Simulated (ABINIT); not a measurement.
# RbH (Fm-3m): G0W0 in ABINIT against the bands in the self-energy

Wanted: the cheapest bands in the self-energy that holds the gap of RbH (Fm-3m).

Method: LDA and many-body steps on it, plane waves, in ABINIT 10.8.3.

The database entry behind the starting cell differs from later determinations by our own check (0.1 to 0.3 % short, probably kX units), so it need not match the best structure at ambient conditions.

## 1. The starting structure

The structure is cubic, space group Fm-3m (No. 225). The conventional cell has a = 6.037 Å, b = 6.037 Å, c = 6.037 Å, α = 90.00°, β = 90.00°, γ = 90.00°. Nearest to Rb lie 6 H at 3.02 Å. H has 6 Rb at 3.02 Å nearest. Farther neighbours are not listed.

The cell and positions come from the Crystallography Open Database and are kept as given unless a step says otherwise.

## 2. Screening, 4×4×4 mesh, 129 bands, screening to 176.9 eV

This step: ABINIT 10.8.3; RPA screening on LDA, plane waves, norm-conserving pseudopotentials.

The RPA dielectric matrix is built and inverted for each q.

Input file run.abi:

```
acell 3*1.0 Angstrom
rprim 
  0.000000000000 3.018500000000 3.018500000000
  3.018500000000 0.000000000000 3.018500000000
  3.018500000000 3.018500000000 0.000000000000
ntypat 2
znucl 37 1
natom 2
typat 1 2
xred 
  0.000000000000 0.000000000000 0.000000000000
  0.500000000000 0.500000000000 0.500000000000
pp_dirpath "pseudos"
pseudos "Rb.upf, H.upf"
ecut 31
ngkpt 4 4 4
nshiftk 1
shiftk 0 0 0
kptopt 1
chksymbreak 0
istwfk *1
occopt 1
irdwfk 1
optdriver 3
nband 129
ecuteps 6.5
inclvkb 2
awtr 1
symchi 1
indata_prefix "in"
outdata_prefix "out"
tmpdata_prefix "tmp"
```

Started as:

```
$ OMP_NUM_THREADS=1 mpirun -n 4 abinit run.abi > log
```

Output:

```text
.Version 10.8.3 of ABINIT. v10.8.2 released Aug 2026.

 Symmetries : space group Fm -3 m (#225); Bravais cF (face-center cubic)
[... echo of the input left out ...]
== DATASET  1 ==================================================================
-   mpi_nproc: 4, omp_nthreads: 1 (-1 if OMP is not activated)

--- !DatasetInfo
iteration_state: {dtset: 1, }
dimensions: {natom: 2, nkpt: 8, mband: 129, nsppol: 1, nspinor: 1, nspden: 1, mpw: 3119, }
cutoff_energies: {ecut:  31.0, pawecutdg:  -1.0, }
electrons: {nelect:   1.00000000E+01, charge:   0.00000000E+00, occopt:   1.00000000E+00, tsmear:   1.00000000E-02, }

 SCREENING: Calculation of the susceptibility and dielectric matrices

 Based on a program developped by R.W. Godby, V. Olevano, G. Onida, and L. Reining.
 Incorporated in ABINIT by V. Olevano, G.-M. Rignanese, and M. Torrent.
.Using double precision arithmetic ; gwpc =  8

[... cell and pseudopotentials left out ...]
--------------------------------------------------------------------------------

 ==== K-mesh for the wavefunctions ====
 Number of points in the irreducible wedge :     8
[... list of points left out ...]
 Together with 48 symmetry operations and time-reversal symmetry
 yields    64 points in the full Brillouin Zone.

 ==== Q-mesh for the screening function ====
 Number of points in the irreducible wedge :     8
[... list of points left out ...]
 Together with 48 symmetry operations and time-reversal symmetry
 yields    64 points in the full Brillouin Zone.

 setmesh: FFT mesh size selected  =    30x   30x   30
          total number of points  =        27000

 vcoul_init : cutoff-mode = AUXILIARY_FUNCTION
 q-points for optical limit:   1
     1)      0.000010    0.000020    0.000030

- screening: taking advantage of time-reversal symmetry
- Maximum band index for partially occupied states nbvw = 5
- Remaining bands to be divided among processors   nbcw = 124
- Number of bands treated by each node ~31

 Number of electrons calculated from density =   10.0000; Expected =   10.0000
 average of density, n =  0.026940
 r_s =    2.0694
 omega_plasma =   15.8327 [eV]

 calculating chi0 at frequencies [eV] :
  1    0.000000E+00    0.000000E+00
  2    0.000000E+00    1.583272E+01

--------------------------------------------------------------------------------
  q-point number  1        q = ( 0.000000, 0.000000, 0.000000) [r.l.u.]
--------------------------------------------------------------------------------
[... chi0 elements left out ...]
 For q-point:  0.000010 0.000020 0.000030
  dielectric constant =   2.9006
  dielectric constant without local fields =   3.3193

  Average fulfillment of the sum rule on Im[epsilon] for q-point    1 :     90.27  [%]
[... wings left out ...]
  q-point number  2        q = ( 0.250000, 0.000000, 0.000000) [r.l.u.]
--------------------------------------------------------------------------------
[... chi0 elements left out ...]
  Average fulfillment of the sum rule on Im[epsilon] for q-point    2 :     95.62  [%]

 [... 6 further q-points ...]
```

Run time: 16 s. Hardware: 4 MPI ranks of Arm Neoverse V2, shared host; peak memory 0.89 GiB; 63 s of CPU time.

This step gave:

```
ε∞ with local fields, on this mesh, along the program's q direction : 2.901
the same without local fields                                       : 3.319
plasma frequency                                                    : 15.83 eV
plane waves in the screening matrix                                 : 283
```

Local fields lower ε∞ by 13 %.

## 3. 13 bands

This step: G0W0 on LDA, plane waves, norm-conserving pseudopotentials.

Edit run.abi of step 2 so:

```diff
@@ -23,8 +23,17 @@
 irdwfk 1
-optdriver 3
-nband 129
+optdriver 4
+nband 13
+gwcalctyp 0
+ecutsigx 31
+symsigma 1
+nkptgw 2
+kptgw 
+  0.5000000000 0.0000000000 0.0000000000
+  0.0000000000 0.0000000000 0.0000000000
+bdgw 
+  3 8
+  2 9
 ecuteps 6.5
-inclvkb 2
-awtr 1
-symchi 1
+irdscr 1
+ppmodel 1
 indata_prefix "in"
```

Output:

```text
.Version 10.8.3 of ABINIT. v10.8.2 released Aug 2026.

 Symmetries : space group Fm -3 m (#225); Bravais cF (face-center cubic)
[... echo of the input left out ...]
== DATASET  1 ==================================================================
-   mpi_nproc: 4, omp_nthreads: 1 (-1 if OMP is not activated)

--- !DatasetInfo
iteration_state: {dtset: 1, }
dimensions: {natom: 2, nkpt: 8, mband: 13, nsppol: 1, nspinor: 1, nspden: 1, mpw: 3119, }
cutoff_energies: {ecut:  31.0, pawecutdg:  -1.0, }
electrons: {nelect:   1.00000000E+01, charge:   0.00000000E+00, occopt:   1.00000000E+00, tsmear:   1.00000000E-02, }

 SIGMA: Calculation of the GW corrections

 Based on a program developped by R.W. Godby, V. Olevano, G. Onida, and L. Reining.
 Incorporated in ABINIT by V. Olevano, G.-M. Rignanese, and M. Torrent.
.Using double precision arithmetic ; gwpc =  8

[... cell and pseudopotentials left out ...]
--------------------------------------------------------------------------------

 ==== K-mesh for the wavefunctions ====
 Number of points in the irreducible wedge :     8
[... list of points left out ...]
 Together with 48 symmetry operations and time-reversal symmetry
 yields    64 points in the full Brillouin Zone.

 ==== Q-mesh for screening function ====
 Number of points in the irreducible wedge :     8
[... list of points left out ...]
 Together with 48 symmetry operations and time-reversal symmetry
 yields    64 points in the full Brillouin Zone.

 vcoul_init : cutoff-mode = AUXILIARY_FUNCTION
 q-points for optical limit:   1
     1)      0.000010    0.000020    0.000030
 setmesh: FFT mesh size selected  =    45x   45x   45
          total number of points  =        91125

 Number of electrons calculated from density =   10.0000; Expected =   10.0000
 average of density, n =  0.026940
 r_s =    2.0694
 omega_plasma =   15.8327 [eV]

 === KS Band Gaps ===
  >>>> For spin  1
   Minimum direct gap =   2.5356 [eV], located at k-point      :   0.5000  0.0000  0.0000
   Fundamental gap    =   2.5356 [eV], Top of valence bands at :   0.5000  0.0000  0.0000
                                       Bottom of conduction at :   0.5000  0.0000  0.0000
 SIGMA fundamental parameters:
 PLASMON POLE MODEL  1
 number of plane-waves for SigmaX                 3119
 number of plane-waves for SigmaC and W            283
 number of plane-waves for wavefunctions          3119
 number of bands                                    13
 number of independent spin polarizations            1
 number of spinorial components                      1
 number of k-points in IBZ                           8
 number of q-points in IBZ                           8
 number of symmetry operations                      48
 number of k-points in BZ                           64
 number of q-points in BZ                           64
 number of frequencies for dSigma/dE                 9
 frequency step for dSigma/dE [eV]                0.25
 number of omega for Sigma on real axis              0
 max omega for Sigma on real axis  [eV]           0.00
 zcut for avoiding poles [eV]                     0.10

 EPSILON^-1 parameters (SCR file):
 dimension of the eps^-1 matrix on file            283
 dimension of the eps^-1 matrix used               283
 number of plane-waves for wavefunctions          3119
 number of bands                                   129
 number of q-points in IBZ                           8
 number of frequencies                               2
 number of real frequencies                          1
 number of imag frequencies                          1

 matrix elements of self-energy operator (all in [eV])

 Perturbative Calculation

--- !SelfEnergy_ee
iteration_state: {dtset: 1, }
kpoint     : [   0.500,    0.000,    0.000, ]
spin       : 1
KS_gap     :    2.536
QP_gap     :    4.836
Delta_QP_KS:    2.300
data: !SigmaeeData |
     Band     E0 <VxcDFT>   SigX SigC(E0)      Z dSigC/dE  Sig(E)    E-E0       E
        3 -10.629 -15.147 -20.890   3.815   0.781  -0.281 -16.652  -1.505 -12.134
        4 -10.629 -15.147 -20.890   3.815   0.781  -0.281 -16.652  -1.505 -12.134
        5  -0.550 -10.050 -13.445   2.418   0.794  -0.260 -10.825  -0.775  -1.325
        6   1.985  -6.866  -2.799  -2.265   0.847  -0.181  -5.340   1.525   3.511
        7   5.472  -8.410  -3.519  -2.159   0.845  -0.183  -6.101   2.309   7.781
        8   5.472  -8.410  -3.519  -2.159   0.845  -0.183  -6.101   2.309   7.781

--- !SelfEnergy_ee
iteration_state: {dtset: 1, }
kpoint     : [   0.000,    0.000,    0.000, ]
spin       : 1
KS_gap     :    8.543
QP_gap     :   11.407
Delta_QP_KS:    2.865
data: !SigmaeeData |
     Band     E0 <VxcDFT>   SigX SigC(E0)      Z dSigC/dE  Sig(E)    E-E0       E
[...]
7   6.044  -8.470  -3.307  -2.373   0.839  -0.192  -6.129   2.341   8.385
        8   6.044  -8.470  -3.307  -2.373   0.839  -0.192  -6.129   2.341   8.385
        9   6.044  -8.470  -3.307  -2.373   0.839  -0.192  -6.129   2.341   8.385

== END DATASET(S) ==============================================================
================================================================================

 -outvars: echo values of variables after computation  --------
           etotal      0.0000000000E+00
            nband          13
             nkpt           8
          spgroup         225
 [... the other variables as echoed above ...]

 Calculation completed.
```

The job ended after 4.1 s (4 MPI ranks; peak memory 0.75 GiB; 16 s of CPU time).

This step gave:

| Property | Result |
| --- | --- |
| G0W0 gap on the points computed | 4.836 eV |
| starting gap on the mesh | 2.536 eV |
| k of the valence top | 0.5, 0, 0 |
| k of the conduction bottom | 0.5, 0, 0 |
| Z at the valence top | 0.794 |
| Z at the conduction bottom | 0.847 |
| least direct G0W0 gap on the computed points | 4.836 eV |

## 4. 16 bands

Edit run.abi of step 3 so:

```diff
@@ -24,3 +24,3 @@
 optdriver 4
-nband 13
+nband 16
 gwcalctyp 0
```

Output:

```text
.Version 10.8.3 of ABINIT. v10.8.2 released Aug 2026.

 Symmetries : space group Fm -3 m (#225); Bravais cF (face-center cubic)
[... echo of the input left out ...]
== DATASET  1 ==================================================================
-   mpi_nproc: 4, omp_nthreads: 1 (-1 if OMP is not activated)

--- !DatasetInfo
iteration_state: {dtset: 1, }
dimensions: {natom: 2, nkpt: 8, mband: 16, nsppol: 1, nspinor: 1, nspden: 1, mpw: 3119, }
cutoff_energies: {ecut:  31.0, pawecutdg:  -1.0, }
electrons: {nelect:   1.00000000E+01, charge:   0.00000000E+00, occopt:   1.00000000E+00, tsmear:   1.00000000E-02, }

 SIGMA: Calculation of the GW corrections

 Based on a program developped by R.W. Godby, V. Olevano, G. Onida, and L. Reining.
 Incorporated in ABINIT by V. Olevano, G.-M. Rignanese, and M. Torrent.
.Using double precision arithmetic ; gwpc =  8

[... cell and pseudopotentials left out ...]
--------------------------------------------------------------------------------

 ==== K-mesh for the wavefunctions ====
 Number of points in the irreducible wedge :     8
[... list of points left out ...]
 Together with 48 symmetry operations and time-reversal symmetry
 yields    64 points in the full Brillouin Zone.

 ==== Q-mesh for screening function ====
 Number of points in the irreducible wedge :     8
[... list of points left out ...]
 Together with 48 symmetry operations and time-reversal symmetry
 yields    64 points in the full Brillouin Zone.

 vcoul_init : cutoff-mode = AUXILIARY_FUNCTION
 q-points for optical limit:   1
     1)      0.000010    0.000020    0.000030
 setmesh: FFT mesh size selected  =    45x   45x   45
          total number of points  =        91125

 Number of electrons calculated from density =   10.0000; Expected =   10.0000
[...]
number of omega for Sigma on real axis              0
 max omega for Sigma on real axis  [eV]           0.00
 zcut for avoiding poles [eV]                     0.10

 EPSILON^-1 parameters (SCR file):
 dimension of the eps^-1 matrix on file            283
 dimension of the eps^-1 matrix used               283
 number of plane-waves for wavefunctions          3119
 number of bands                                   129
 number of q-points in IBZ                           8
 number of frequencies                               2
 number of real frequencies                          1
 number of imag frequencies                          1

 matrix elements of self-energy operator (all in [eV])

 Perturbative Calculation

--- !SelfEnergy_ee
iteration_state: {dtset: 1, }
kpoint     : [   0.500,    0.000,    0.000, ]
spin       : 1
KS_gap     :    2.536
QP_gap     :    4.858
Delta_QP_KS:    2.323
data: !SigmaeeData |
     Band     E0 <VxcDFT>   SigX SigC(E0)      Z dSigC/dE  Sig(E)    E-E0       E
        3 -10.629 -15.147 -20.890   3.669   0.779  -0.284 -16.763  -1.615 -12.245
        4 -10.629 -15.147 -20.890   3.669   0.779  -0.284 -16.763  -1.615 -12.245
        5  -0.550 -10.050 -13.445   2.195   0.790  -0.266 -10.998  -0.947  -1.498
[...]
--- !SelfEnergy_ee
iteration_state: {dtset: 1, }
kpoint     : [   0.000,    0.000,    0.000, ]
spin       : 1
KS_gap     :    8.543
QP_gap     :   11.319
Delta_QP_KS:    2.776
data: !SigmaeeData |
     Band     E0 <VxcDFT>   SigX SigC(E0)      Z dSigC/dE  Sig(E)    E-E0       E
[...]
8   6.044  -8.470  -3.307  -2.569   0.834  -0.200  -6.308   2.163   8.206
        9   6.044  -8.470  -3.307  -2.569   0.834  -0.200  -6.308   2.163   8.206

== END DATASET(S) ==============================================================
================================================================================

 -outvars: echo values of variables after computation  --------
           etotal      0.0000000000E+00
            nband          16
             nkpt           8
          spgroup         225
 [... the other variables as echoed above ...]

 Calculation completed.
```

Wall time 4.1 s (4 MPI ranks); peak memory 0.75 GiB.

This step gave:

* G0W0 gap on the points computed: 4.858 eV
* starting gap on the mesh: 2.536 eV
* k of the valence top: 0.5, 0, 0
* k of the conduction bottom: 0.5, 0, 0
* Z at the valence top: 0.79
* Z at the conduction bottom: 0.843
* least direct G0W0 gap on the computed points: 4.858 eV

(Part 1 of 2 ends here.)

[Paths, hosts, dates, memory and timing lines, banners, echoed tables and standing remarks are left out of the program output.]

[Logs are printed without paths, hosts, clocks, repeated set-up lines and the standing remarks that a program may print on its own settings, such as how far it seeks lower states.]

[Runs of the session that timed out or met a known fault of the program may be left out.]

[Hosts, paths, dates, database ids (printed as entryN), source tags and the programs' standing remarks are cut or masked in the printed files.]

[G0W0 gaps are taken among the corrected bands and points alone; a level outside them can change the order at an edge.]

[Where the unnamed code stands beside ABINIT at settings called matched, ABINIT's density can come from a denser mesh and the files from another edition; pairs whose starting gaps differed by over 0.03 eV were left out, so agreement reads better than it is.]
